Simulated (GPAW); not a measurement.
# Al K-edge XANES of AlHO2 (delta-AlOOH, Pmn2_1), part 3 of 3

How does the Al K edge of AlHO2 (delta-AlOOH, Pmn2_1) move when the bonds are compressed or stretched?

GPAW 26.7.0; X-ray absorption from dipole matrix elements to empty bands, plane-wave PAW LDA.

So far. Step 4 (Spectrum with FCH, Al atom 1): The hole costs E(hole) − E(ground) = 1556.96 eV, and the lowest empty level of the hole cell on the spectrum's mesh lies at 10.08 eV, which puts the zero at 1567.04 eV. One term is added: -13.88 eV, since the hole is spin-paired here and a spin-polarised one costs that much less in the free atom (computed apart). The photon energy is then 1553.16 eV. The tabulated edge of the element is 1559 eV.

## (7) Supercell without a hole, the energy reference

Level of this step: plane-wave PAW DFT, LDA, self-consistent field (GPAW).

The cell and mesh change for the next run, so it gets a reference energy of its own.

The cell differs from the one that the last finished run ended in (a 4.928 → 5.034 Å, b 4.928 → 5.034 Å, c 5.328 → 5.442 Å).

Input file scf.py:

```python
import numpy as np
from ase import Atoms
from ase.parallel import parprint, paropen
from gpaw import GPAW, PW, FermiDirac, Mixer, MixerDif, setup_paths
from gpaw.test import gen
setup_paths.insert(0, '.')
gen('Al', name='nch1s', xcname='LDA', corehole=(1, 0, 0), write_xml=True)
from gpaw.mpi import world
world.barrier()

atoms = Atoms('Al4O8H4',
    cell=[[-2.80342168, 4.1814987, 0],
     [-2.80342168, -4.1814987, 0],
     [2.80342168, 0, 4.66486604]],
    scaled_positions=[[0.13745, 0.86255, 0.5],
     [0.63745, 0.36255, 0.5],
     [0.36255, 0.63745, 0],
     [0.86255, 0.13745, 0],
     [0.6761, 0.6769, 0.853],
     [0.1761, 0.1769, 0.853],
     [0.1769, 0.1761, 0.353],
     [0.6769, 0.6761, 0.353],
     [0.07735, 0.57865, 0.156],
     [0.57735, 0.07865, 0.156],
     [0.57865, 0.07735, 0.656],
     [0.07865, 0.57735, 0.656],
     [0.3416, 0.1418, 0.9834],
     [0.8416, 0.6418, 0.9834],
     [0.6418, 0.8416, 0.4834],
     [0.1418, 0.3416, 0.4834]],
    pbc=True)
atoms.calc = calc = GPAW(legacy_gpaw=True, mode=PW(500), xc='LDA', setups={0: 'nch1s'},
    kpts={'size': (4, 4, 4), 'gamma': True}, occupations=FermiDirac(0.02),
    charge=0, mixer=Mixer(0.1, 5, 50), maxiter=150,
    convergence={'density': 0.0001}, txt='scf.txt')
energy = atoms.get_potential_energy() + calc.get_reference_energy()
ef = calc.get_fermi_level()
out = dict(energy=energy, fermi=ef, forces=atoms.get_forces().tolist())
parprint(f'all-electron energy {energy:.4f} eV, Fermi level {ef:.4f} eV')
ev = np.array([[calc.get_eigenvalues(k, s) for k in range(len(calc.get_ibz_k_points()))] for s in range(calc.get_number_of_spins())])
out['homo'], out['lumo'], out['counts'] = ev[ev < ef].max(), ev[ev > ef].min(), sorted(set((ev < ef).sum((0, 2)).tolist()))
out['filled'] = (ev[:, 0] < ef).sum(1).tolist()
import json
with paropen('out.json', 'w') as f:
    json.dump(out, f)
```

The run is started by

```sh
$ OMP_NUM_THREADS=1 mpirun -n 2 gpaw python scf.py
```

Numbers of over 12 decimals in the logs are rounded to 6 here.

What it wrote:

```text
Input parameters:
  convergence: {density: 0.0001}
  kpts: {gamma: True,
         size: (4, 4, 4)}
  maxiter: 150
  mixer: {backend: pulay,
          beta: 0.1,
          method: separate,
          nmaxold: 5,
          weight: 50}
  mode: {ecut: 500.0,
         name: pw}
  occupations: {fixmagmom: False,
                name: fermi-dirac,
                width: 0.02}
  setups: {0: nch1s}

Initialize ...

[...]
--------------------------------
3s(2) :    -0.287726     1.053448
*s    :     0.712274
3p(1) :    -0.102289     0.999482
*p    :     0.897711
*d    :     0.000000
--------------------------------

Diagonalizing with gridspacing h=0.050

state   all-electron     PAW
-------------------------------
3s:      -0.287726    -0.287811
3p:      -0.102289    -0.102345
*d:                    0.027274
*f:                    0.064816
-------------------------------
all-electron energy -42698.9439 eV, Fermi level 6.7907 eV
[key lines of the parts left out:]
Converged after 16 iterations.
Dipole moment: (14.633870, 0.000000, 2.220959) |e|*Ang
Free energy:   -113.478327
Fermi level: 6.79074
```

It took 77 s on 2 MPI ranks of Arm Neoverse V1, shared host; peak memory 0.3 GiB; 2.6 min of CPU time.

Reference energy: -42698.944 eV with the cores included.

## (8) Spectrum with FCH, Al atom 1

Shorter bonds are expected to push antibonding states and scattering resonances up, and longer ones down; the cell is scaled to test that.

Changed against the first core-hole run: volume scale from 1 to 0.97.

Input file xas.py:

```python
import numpy as np
from ase import Atoms
from ase.parallel import parprint, paropen
from gpaw import GPAW, PW, FermiDirac, Mixer, MixerDif, setup_paths
from gpaw.test import gen
setup_paths.insert(0, '.')
gen('Al', name='fch1s', xcname='LDA', corehole=(1, 0, 1), write_xml=True)
from gpaw.mpi import world
world.barrier()

atoms = Atoms('Al4O8H4',
    cell=[[-2.80342168, 4.1814987, 0],
     [-2.80342168, -4.1814987, 0],
     [2.80342168, 0, 4.66486604]],
    scaled_positions=[[0.13745, 0.86255, 0.5],
     [0.63745, 0.36255, 0.5],
     [0.36255, 0.63745, 0],
     [0.86255, 0.13745, 0],
     [0.6761, 0.6769, 0.853],
     [0.1761, 0.1769, 0.853],
     [0.1769, 0.1761, 0.353],
     [0.6769, 0.6761, 0.353],
     [0.07735, 0.57865, 0.156],
     [0.57735, 0.07865, 0.156],
     [0.57865, 0.07735, 0.656],
     [0.07865, 0.57735, 0.656],
     [0.3416, 0.1418, 0.9834],
     [0.8416, 0.6418, 0.9834],
     [0.6418, 0.8416, 0.4834],
     [0.1418, 0.3416, 0.4834]],
    pbc=True)
atoms.calc = calc = GPAW(legacy_gpaw=True, mode=PW(500), xc='LDA', setups={0: 'fch1s'},
    kpts={'size': (4, 4, 4), 'gamma': True}, occupations=FermiDirac(0.02),
    charge=0, mixer=Mixer(0.1, 5, 50), maxiter=150,
    convergence={'density': 0.0001}, txt='scf.txt')
energy = atoms.get_potential_energy() + calc.get_reference_energy()
ef = calc.get_fermi_level()
out = dict(energy=energy, fermi=ef, forces=atoms.get_forces().tolist())
parprint(f'all-electron energy {energy:.4f} eV, Fermi level {ef:.4f} eV')
ev = np.array([[calc.get_eigenvalues(k, s) for k in range(len(calc.get_ibz_k_points()))] for s in range(calc.get_number_of_spins())])
out['homo'], out['lumo'], out['counts'] = ev[ev < ef].max(), ev[ev > ef].min(), sorted(set((ev < ef).sum((0, 2)).tolist()))
out['filled'] = (ev[:, 0] < ef).sum(1).tolist()

from ase.units import Ha
from gpaw.xas import dipole_matrix_elements
nb = int(calc.get_number_of_electrons() / 2) + 68
top, nb = nb, nb + 8 + nb // 12
nscf = calc.fixed_density(kpts={'size': (6, 6, 6), 'gamma': True}, nbands=nb,
    convergence={'bands': top, 'eigenstates': 1e-5}, maxiter=60, txt='nscf.txt')
cell = atoms.cell.array
ops = [cell.T @ U.T @ np.linalg.inv(cell.T) for U in nscf.wfs.kd.symmetry.op_scc]
filled = [32]  # bands filled in the ground state, by spin
E = np.arange(-6, 34, 0.1)
fwhm = np.interp(E, [4, 25], [0.9, 3.5])
Y, X, zero, highest = 0, 0, 1e9, 1e9
for spin in range(nscf.get_number_of_spins()):
    wfs = nscf.wfs
    A = dipole_matrix_elements(wfs.setups[0])
    eps = np.zeros((wfs.kd.nibzkpts, nb))
    d = np.zeros((3, A.shape[1], wfs.kd.nibzkpts, nb), complex)
    for kpt in wfs.kpt_u:
        if kpt.s == spin and 0 in kpt.P_ani:
            eps[kpt.k] = kpt.eps_n * Ha
            d[:, :, kpt.k] = (kpt.weight * wfs.nspins / 2) ** 0.5 * np.inner(A, kpt.P_ani[0])
    world.sum(eps)
    world.sum(d)
    T = np.einsum('amkn,bmkn->abkn', d, d.conj()).real
    T = sum(np.einsum('ai,ijkn,bj->abkn', R, T, R) for R in ops) / len(ops)
    empty = np.ones_like(eps, bool) & (np.arange(nb) >= filled[spin])
    zero, highest = min(zero, eps[empty].min()), min(highest, eps[:, top - 1].min())
    lines = [(eps, T, empty)] if spin == 0 else lines + [(eps, T, empty)]
for eps, T, empty in lines:
    f = np.einsum('aakn->akn', T).reshape(3, -1)
    x = eps.ravel() - zero
    w = np.interp(x, E, fwhm) / 2.35482
    g = np.exp(-0.5 * ((E[:, None] - x) / w) ** 2) / (w * (2 * np.pi) ** 0.5)
    Y = Y + (f * empty.ravel()) @ g.T
    X = X + (f * ~empty.ravel()) @ g.T
out.update(E=E.round(2).tolist(), xas=Y.tolist(), xes=X.tolist(), zero=zero, valid=highest - zero, nk=len(eps), nb=nb)
for i in range(0, len(E), 10):
    parprint(f'{E[i]:7.2f}', *(f'{v:10.3e}' for v in Y[:, i]))
import json
with paropen('out.json', 'w') as f:
    json.dump(out, f)
```

The run is started by

```sh
$ OMP_NUM_THREADS=1 mpirun -n 2 gpaw python xas.py
```

What it wrote:

```text
Input parameters:
  convergence: {density: 0.0001}
  kpts: {gamma: True,
         size: (4, 4, 4)}
  maxiter: 150
  mixer: {backend: pulay,
          beta: 0.1,
          method: separate,
          nmaxold: 5,
          weight: 50}
  mode: {ecut: 500.0,
         name: pw}
  occupations: {fixmagmom: False,
                name: fermi-dirac,
                width: 0.02}
  setups: {0: fch1s}

Initialize ...

[...]
*p    :     0.562239
*d    :     0.000000
--------------------------------

Diagonalizing with gridspacing h=0.050

state   all-electron     PAW
-------------------------------
3s:      -0.683483    -0.683641
3p:      -0.437761    -0.437937
*d:                   -0.137096
*f:                   -0.021062
-------------------------------
all-electron energy -41142.4871 eV, Fermi level 6.5513 eV
[...]
32.00  3.663e-06  3.450e-06  4.034e-06
  33.00  3.779e-06  3.798e-06  4.026e-06
[key lines of the parts left out:]
Converged after 16 iterations.
Dipole moment: (14.857713, -1.573854, 2.231433) |e|*Ang
Free energy:   -130.060136
Fermi level: 6.55130
```

It took 8.7 min on 2 MPI ranks; peak memory 0.77 GiB; 17 min of CPU time.

| E (eV) | first run | this run |
| --- | --- | --- |
| -2.0 | 0.00 | 0.00 |
| -1.0 | 0.00 | 0.00 |
| 0.0 | 0.01 | 0.01 |
| 1.0 | 0.10 | 0.12 |
| 2.0 | 0.17 | 0.19 |
| 3.0 | 0.96 | 1.17 |
| 4.0 | 3.08 | 3.11 |
| 5.0 | 2.89 | 2.61 |
| 6.0 | 1.58 | 1.58 |
| 7.0 | 2.13 | 2.09 |
| 8.0 | 2.18 | 2.16 |
| 9.0 | 1.44 | 1.47 |
| 10.0 | 0.83 | 0.84 |
| 11.0 | 0.59 | 0.59 |
| 12.0 | 0.39 | 0.38 |
| 13.0 | 0.37 | 0.38 |
| 14.0 | 0.44 | 0.46 |
| 15.0 | 0.48 | 0.49 |
| 16.0 | 0.52 | 0.52 |
| 17.0 | 0.51 | 0.51 |
| 18.0 | 0.48 | 0.48 |
| 19.0 | 0.49 | 0.48 |
| 20.0 | 0.51 | 0.51 |
| 21.0 | 0.54 | 0.54 |
| 22.0 | 0.54 | 0.54 |
| 23.0 | 0.52 | 0.52 |
| 24.0 | 0.51 | 0.51 |
| 25.0 | 0.53 | 0.53 |
| 26.0 | 0.57 | 0.56 |
| 27.0 | 0.58 | 0.59 |

This run also has another mesh (6×6×6 against 5×5×5), so the 5 % r.m.s. difference can't be laid on the changed setting alone. The highest intensity below 16 eV goes from 4.5 eV (3.37) to 4.4 eV (3.27).

The photon energy of the zero moves by +0.22 eV.

## (9) Supercell without a hole, the energy reference

The cell changes for the next run, so it gets a reference energy of its own.

The cell differs from the one that the last finished run ended in (a 5.034 → 5.234 Å, b 5.034 → 5.234 Å, c 5.442 → 5.658 Å).

scf.py: that of step 7 with these lines changed.

```diff
@@ -11,5 +11,5 @@
 atoms = Atoms('Al4O8H4',
-    cell=[[-2.80342168, 4.1814987, 0],
-     [-2.80342168, -4.1814987, 0],
-     [2.80342168, 0, 4.66486604]],
+    cell=[[-2.91456234, 4.34727273, 0],
+     [-2.91456234, -4.34727273, 0],
+     [2.91456234, 0, 4.849803]],
     scaled_positions=[[0.13745, 0.86255, 0.5],
```

The run is started by

```sh
$ OMP_NUM_THREADS=1 mpirun -n 2 gpaw python scf.py
```

What it wrote:

```text
Input parameters:
  convergence: {density: 0.0001}
  kpts: {gamma: True,
         size: (4, 4, 4)}
  maxiter: 150
  mixer: {backend: pulay,
          beta: 0.1,
          method: separate,
          nmaxold: 5,
          weight: 50}
  mode: {ecut: 500.0,
         name: pw}
  occupations: {fixmagmom: False,
                name: fermi-dirac,
                width: 0.02}
  setups: {0: nch1s}

Initialize ...

[...]
--------------------------------
3s(2) :    -0.287726     1.053448
*s    :     0.712274
3p(1) :    -0.102289     0.999482
*p    :     0.897711
*d    :     0.000000
--------------------------------

Diagonalizing with gridspacing h=0.050

state   all-electron     PAW
-------------------------------
3s:      -0.287726    -0.287811
3p:      -0.102289    -0.102345
*d:                    0.027274
*f:                    0.064816
-------------------------------
all-electron energy -42698.1756 eV, Fermi level 5.0109 eV
[key lines of the parts left out:]
Converged after 16 iterations.
Dipole moment: (14.657174, -0.000000, 2.357744) |e|*Ang
Free energy:   -112.709971
Fermi level: 5.01093
```

The job ended after 80 s (2 MPI ranks; peak memory 0.31 GiB).

Reference energy: -42698.176 eV with the cores included.

## (10) Spectrum with FCH, Al atom 1

Shorter bonds are expected to push antibonding states and scattering resonances up, and longer ones down; the cell is scaled to test that.

Changed against the first core-hole run: volume scale from 1 to 1.09.

xas.py: that of step 8 with these lines changed.

```diff
@@ -11,5 +11,5 @@
 atoms = Atoms('Al4O8H4',
-    cell=[[-2.80342168, 4.1814987, 0],
-     [-2.80342168, -4.1814987, 0],
-     [2.80342168, 0, 4.66486604]],
+    cell=[[-2.91456234, 4.34727273, 0],
+     [-2.91456234, -4.34727273, 0],
+     [2.91456234, 0, 4.849803]],
     scaled_positions=[[0.13745, 0.86255, 0.5],
@@ -45,5 +45,5 @@
 from gpaw.xas import dipole_matrix_elements
-nb = int(calc.get_number_of_electrons() / 2) + 68
+nb = int(calc.get_number_of_electrons() / 2) + 76
 top, nb = nb, nb + 8 + nb // 12
-nscf = calc.fixed_density(kpts={'size': (6, 6, 6), 'gamma': True}, nbands=nb,
+nscf = calc.fixed_density(kpts={'size': (5, 5, 5), 'gamma': True}, nbands=nb,
     convergence={'bands': top, 'eigenstates': 1e-5}, maxiter=60, txt='nscf.txt')
```

The run is started by

```sh
$ OMP_NUM_THREADS=1 mpirun -n 2 gpaw python xas.py
```

What it wrote:

```text
Input parameters:
  convergence: {density: 0.0001}
  kpts: {gamma: True,
         size: (4, 4, 4)}
  maxiter: 150
  mixer: {backend: pulay,
          beta: 0.1,
          method: separate,
          nmaxold: 5,
          weight: 50}
  mode: {ecut: 500.0,
         name: pw}
  occupations: {fixmagmom: False,
                name: fermi-dirac,
                width: 0.02}
  setups: {0: fch1s}

Initialize ...

[...]
*p    :     0.562239
*d    :     0.000000
--------------------------------

Diagonalizing with gridspacing h=0.050

state   all-electron     PAW
-------------------------------
3s:      -0.683483    -0.683641
3p:      -0.437761    -0.437937
*d:                   -0.137096
*f:                   -0.021062
-------------------------------
all-electron energy -41139.8573 eV, Fermi level 5.0945 eV
[...]
32.00  4.040e-06  4.131e-06  4.227e-06
  33.00  4.041e-06  4.468e-06  4.118e-06
[key lines of the parts left out:]
Converged after 16 iterations.
Dipole moment: (14.902618, -1.571309, 2.369918) |e|*Ang
Free energy:   -127.430308
Fermi level: 5.09449
```

Run time: 6.6 min. Hardware: 2 MPI ranks; peak memory 0.62 GiB.

| E (eV) | first run | this run |
| --- | --- | --- |
| -2.0 | 0.00 | 0.00 |
| -1.0 | 0.00 | 0.00 |
| 0.0 | 0.01 | 0.01 |
| 1.0 | 0.10 | 0.08 |
| 2.0 | 0.17 | 0.13 |
| 3.0 | 0.96 | 0.53 |
| 4.0 | 3.08 | 2.90 |
| 5.0 | 2.89 | 3.52 |
| 6.0 | 1.58 | 1.80 |
| 7.0 | 2.13 | 2.14 |
| 8.0 | 2.18 | 2.27 |
| 9.0 | 1.44 | 1.35 |
| 10.0 | 0.83 | 0.78 |
| 11.0 | 0.59 | 0.57 |
| 12.0 | 0.39 | 0.39 |
| 13.0 | 0.37 | 0.35 |
| 14.0 | 0.44 | 0.40 |
| 15.0 | 0.48 | 0.44 |
| 16.0 | 0.52 | 0.51 |
| 17.0 | 0.51 | 0.51 |
| 18.0 | 0.48 | 0.49 |
| 19.0 | 0.49 | 0.50 |
| 20.0 | 0.51 | 0.52 |
| 21.0 | 0.54 | 0.53 |
| 22.0 | 0.54 | 0.53 |
| 23.0 | 0.52 | 0.52 |
| 24.0 | 0.51 | 0.52 |
| 25.0 | 0.53 | 0.55 |
| 26.0 | 0.57 | 0.58 |
| 27.0 | 0.58 | 0.55 |
| 28.0 | 0.54 | 0.48 |

Against the first run the r.m.s. difference is 14 %. A shift of +0.2 eV leaves 9 %. The highest intensity below 16 eV goes from 4.5 eV (3.37) to 4.7 eV (3.64).

The photon energy of the zero moves by -0.56 eV.

## (11) The volumes side by side

| volume | nearest distance (Å) | shift of the zero (eV) | maximum 1 (eV above own zero) | maximum 2 (eV above own zero) |
| --- | --- | --- | --- | --- |
| 0.91 | 1.803 | +0.70 | 4.1 | 7.8 |
| 0.97 | 1.841 | +0.22 | 4.4 | 7.6 |
| 1 | 1.860 | +0.00 | 4.5 | 7.5 |
| 1.09 | 1.914 | -0.56 | 4.7 | 7.6 |

The curves, each shifted by its zero's change so that they share one photon-energy axis, counted from the zero at V × 1:

| E (eV) | V × 0.91 | V × 0.97 | V × 1 | V × 1.09 |
| --- | --- | --- | --- | --- |
| -2.0 | 0.00 | 0.00 | 0.00 | 0.00 |
| -1.0 | 0.00 | 0.00 | 0.00 | 0.00 |
| 0.0 | 0.00 | 0.00 | 0.01 | 0.03 |
| 1.0 | 0.03 | 0.07 | 0.10 | 0.17 |
| 2.0 | 0.22 | 0.22 | 0.17 | 0.11 |
| 3.0 | 0.39 | 0.67 | 0.96 | 1.91 |
| 4.0 | 2.30 | 2.89 | 3.08 | 3.59 |
| 5.0 | 2.97 | 2.96 | 2.89 | 2.51 |
| 6.0 | 1.78 | 1.61 | 1.58 | 1.76 |
| 7.0 | 1.73 | 1.98 | 2.13 | 2.44 |
| 8.0 | 2.05 | 2.21 | 2.18 | 1.76 |
| 9.0 | 2.02 | 1.65 | 1.44 | 0.96 |
| 10.0 | 1.27 | 0.93 | 0.83 | 0.65 |
| 11.0 | 0.77 | 0.64 | 0.59 | 0.46 |
| 12.0 | 0.51 | 0.42 | 0.39 | 0.34 |
| 13.0 | 0.35 | 0.36 | 0.37 | 0.38 |
| 14.0 | 0.42 | 0.44 | 0.44 | 0.42 |
| 15.0 | 0.51 | 0.49 | 0.48 | 0.48 |
| 16.0 | 0.54 | 0.52 | 0.52 | 0.52 |
| 17.0 | 0.54 | 0.52 | 0.51 | 0.50 |
| 18.0 | 0.50 | 0.49 | 0.48 | 0.49 |
| 19.0 | 0.47 | 0.48 | 0.49 | 0.51 |
| 20.0 | 0.47 | 0.50 | 0.51 | 0.53 |
| 21.0 | 0.52 | 0.54 | 0.54 | 0.53 |
| 22.0 | 0.55 | 0.54 | 0.54 | 0.53 |
| 23.0 | 0.55 | 0.53 | 0.52 | 0.52 |
| 24.0 | 0.52 | 0.51 | 0.51 | 0.54 |
| 25.0 | 0.50 | 0.52 | 0.53 | 0.57 |
| 26.0 | 0.52 | 0.56 | 0.57 | 0.57 |

## (12) Summary of results

```yaml
absorber_and_edge: Al K, atom 1 of the ground-state input (counted from 1)
surroundings: 2 O at 1.86 Å, 1 O at 1.88 Å, 2 O at 1.96 Å and 1 O at 2.03 Å (distorted octahedral, site symmetry m)
highest_intensity_below_16_ev: 4.5 eV above the zero, height 3.37
photon_energy_of_the_zero_with_the_added_terms: 1553.2 eV (raw 1567.0 eV; LDA puts this hole about 7 eV below PBE, itself good to a few eV)
```

What this shows: From V × 0.91 to V × 1.09 the nearest distance grows by 0.112 Å and the zero moves by -1.26 eV. Above their own zero, the maxima move from 4.1 to 4.7 eV and from 7.8 to 7.6 eV. The meshes differ between volumes, which adds to the changes. The Al K edge of atom 1, with 2 O at 1.86 Å, 1 O at 1.88 Å, 2 O at 1.96 Å and 1 O at 2.03 Å (distorted octahedral, site symmetry m), has its highest intensity of the first 16 eV at 4.5 eV above the zero, near 1558 eV in photon energy (LDA puts this hole about 7 eV below PBE, itself good to a few eV), 3.4 times the mean level of the first 20 eV (Gaussian full width 0.9 eV up to 4 eV, rising linearly to 3.5 eV at 25 eV). At the Al K edge of atom 1 polarisation matters most near 3.5 eV, where the curves differ by 1.8 on this scale. The holes are only 5.1 Å apart, so the shape is probably not converged with cell size; no larger cell was run here. The mesh is coarse (0.30 Å⁻¹ between points), so small maxima may be mesh ripples. The structure is a published determination, not relaxed.

[Banner, clock and machine lines of the logs are left out without a mark of their own.]

[Logs are printed without paths, hosts, clocks, repeated set-up lines and the standing remarks that a program may print on its own settings, such as how far it seeks lower states.]

[Hosts, paths, dates, database ids (printed as entryN), source tags and the programs' standing remarks are cut or masked in the printed files.]

[Lists of maxima count a maximum above −3 eV only where it reaches 4 % of the highest in the window and stands out from its surroundings by 2 % of it (1.5 % where it reaches 55 %); shoulders and weaker maxima are passed over, and of the rest the first, up to two pre-edge ones and the few strongest are named.]
